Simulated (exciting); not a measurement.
Two BSE runs for the F K edge of RbAlF4, space group P4/mmm. Run A: exciting, all-electron LAPW+lo, LDA, exchange and screened direct term (singlet BSE), 4×4×2 shifted k points, 35 conduction bands, |G+q| up to 3 bohr⁻¹, full RPA screening with nempty = 62, Lorentzian half width 0.45 eV. Run B has a fault in its input.

Energy from the Kohn–Sham onset, core level to the lowest empty state found on the meshes used; one zero for both, scaled to A's maximum:

| E (eV) | A | B |
| --- | --- | --- |
| -6.0 | 0.01 | 0.02 |
| -5.5 | 0.02 | 0.03 |
| -5.0 | 0.02 | 0.03 |
| -4.5 | 0.02 | 0.04 |
| -4.0 | 0.03 | 0.06 |
| -3.5 | 0.04 | 0.08 |
| -3.0 | 0.05 | 0.12 |
| -2.5 | 0.07 | 0.21 |
| -2.0 | 0.11 | 0.42 |
| -1.5 | 0.20 | 1.12 |
| -1.0 | 0.44 | 1.52 |
| -0.5 | 0.93 | 0.94 |
| 0.0 | 0.94 | 0.68 |
| 0.5 | 0.80 | 0.59 |
| 1.0 | 0.67 | 0.61 |
| 1.5 | 0.67 | 0.53 |
| 2.0 | 0.66 | 0.44 |
| 2.5 | 0.57 | 0.40 |
| 3.0 | 0.52 | 0.32 |
| 3.5 | 0.39 | 0.25 |
| 4.0 | 0.31 | 0.25 |
| 4.5 | 0.30 | 0.25 |
| 5.0 | 0.28 | 0.24 |
| 5.5 | 0.28 | 0.31 |
| 6.0 | 0.38 | 0.34 |
| 6.5 | 0.41 | 0.27 |
| 7.0 | 0.34 | 0.24 |
| 7.5 | 0.28 | 0.21 |
| 8.0 | 0.25 | 0.21 |
| 8.5 | 0.24 | 0.17 |
| 9.0 | 0.19 | 0.16 |
| 9.5 | 0.18 | 0.16 |
| 10.0 | 0.18 | 0.15 |
| 10.5 | 0.17 | 0.13 |
| 11.0 | 0.16 | 0.12 |
| 11.5 | 0.14 | 0.11 |
| 12.0 | 0.13 | 0.11 |
| 12.5 | 0.12 | 0.11 |
| 13.0 | 0.13 | 0.14 |
| 13.5 | 0.16 | 0.16 |
| 14.0 | 0.18 | 0.18 |
| 14.5 | 0.19 | 0.16 |
| 15.0 | 0.18 | 0.12 |
| 15.5 | 0.13 | 0.09 |
| 16.0 | 0.11 | 0.09 |
| 16.5 | 0.10 | 0.08 |
| 17.0 | 0.10 | 0.09 |
| 17.5 | 0.10 | 0.09 |
| 18.0 | 0.10 | 0.10 |
| 18.5 | 0.12 | 0.13 |
| 19.0 | 0.16 | 0.16 |
| 19.5 | 0.19 | 0.16 |
| 20.0 | 0.18 | 0.13 |
| 20.5 | 0.15 | 0.11 |

**Question.** What most likely went wrong in run B?

Far too few empty states in the screening (empty states in the screening from 62 to 8). Against run A the r.m.s. difference is 64 %. Moving the earlier curve by -0.9 eV leaves 28 %. The highest maximum lies at -1.2 eV (1.67), against -0.3 eV (1.00). The first bright state moves from -0.72 to -1.22 eV. Too few states underscreen, so the attraction is too strong. Other settings could leave a like mark; this is the change that was made.

Measured cost of the runs behind these results (exciting, LDA, LAPW, RbAlF4, 6 atoms), all on 2 MPI ranks of Intel Xeon at 2.50GHz (Skylake/Cascade Lake), shared host:

| run | k-mesh | empty bands | wall time |
| --- | --- | --- | --- |
| SCF | 4×4×3 | – | 13 min |
| core-level BSE, from stored matrix elements | 4×4×2 | 35 | 38 min |
| core-level BSE, from stored matrix elements (altered settings) | 4×4×2 | 35 | 25 min |

Each time is that of one step. Some steps read the files of earlier runs, which need not all be listed here.

[Hosts, paths, dates, database ids (printed as entryN), source tags and the programs' standing remarks are cut or masked in the printed files.]
